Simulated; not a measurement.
All by the program, LDA, independent particles, without spin-orbit coupling, without spin polarisation; meshes and broadenings differ.

Problem. Order these by least direct gap, lowest first.
A. Te2Pt sheet (P-3m1), 4.7 Å² an atom
B. TlSe sheet (P-6m2), 3.9 Å² an atom
C. WSeS sheet (P3m1), 3.1 Å² an atom
D. PtSe2 sheet (P-3m1), 4.1 Å² an atom

Solution. B (0.51 eV), A (0.99 eV), D (1.48 eV), C (1.68 eV).

For reference: PtSe2 sheet, least direct gap 1.48 eV, static polarisability 9.10 Å, strongest peak along the first axis at 1.76 eV; WSeS sheet, least direct gap 1.68 eV, static polarisability 7.32 Å, strongest peak along the first axis at 3.06 eV; TlSe sheet, least direct gap 0.51 eV, static polarisability 7.72 Å, strongest peak along the first axis at 3.74 eV; Te2Pt sheet, least direct gap 0.99 eV, static polarisability 13.52 Å, strongest peak along the first axis at 5.10 eV.

Cells made by substitution are models, which may or may not match a known phase.

Measured cost of this study's runs, whether or not they are used above (cutoff 420 eV), on shared hosts:

| run | level | formula | atoms | k-mesh | dense mesh | hardware | wall time |
| --- | --- | --- | --- | --- | --- | --- | --- |
| cell relaxation | PBE | PtSe2 | 3 | 8×8×1 | – | 4 threads of Intel Xeon Platinum 8559C (Emerald Rapids) | 6.1 s |
| SCF and bands | PBE | PtSe2 | 3 | 8×8×1 | – | 4 threads of Intel Xeon Platinum 8559C (Emerald Rapids) | 3.2 s |
| SCF and optical response | LDA | PtSe2 | 3 | 8×8×1 | 15×15×1 | 4 threads of Intel Xeon Platinum 8559C (Emerald Rapids) | 15 s |
| cell relaxation | PBE | WSeS | 3 | 9×9×1 | – | 4 threads of Arm Neoverse V2 | 11 s |
| SCF and bands | PBE | WSeS | 3 | 9×9×1 | – | 4 threads of Arm Neoverse V2 | 7.5 s |
| SCF and optical response | LDA | WSeS | 3 | 9×9×1 | 18×18×1 | 4 threads of Arm Neoverse V2 | 60 s |
| cell relaxation | PBE | TlSe | 4 | 8×8×1 | – | 4 threads of AMD EPYC 9R14 (Zen 4) | 13 s |
| SCF and bands | PBE | TlSe | 4 | 7×7×1 | – | 4 threads of AMD EPYC 9R14 (Zen 4) | 5.1 s |
| SCF and optical response | LDA | TlSe | 4 | 7×7×1 | 15×15×1 | 4 threads of AMD EPYC 9R14 (Zen 4) | 51 s |
| cell relaxation | PBE | Te2Pt | 3 | 8×8×1 | – | 4 threads of Arm Neoverse V2 | 7.3 s |
| SCF and bands | PBE | Te2Pt | 3 | 8×8×1 | – | 4 threads of Arm Neoverse V2 | 2.9 s |
| SCF and optical response | LDA | Te2Pt | 3 | 8×8×1 | 15×15×1 | 4 threads of Arm Neoverse V2 | 26 s |
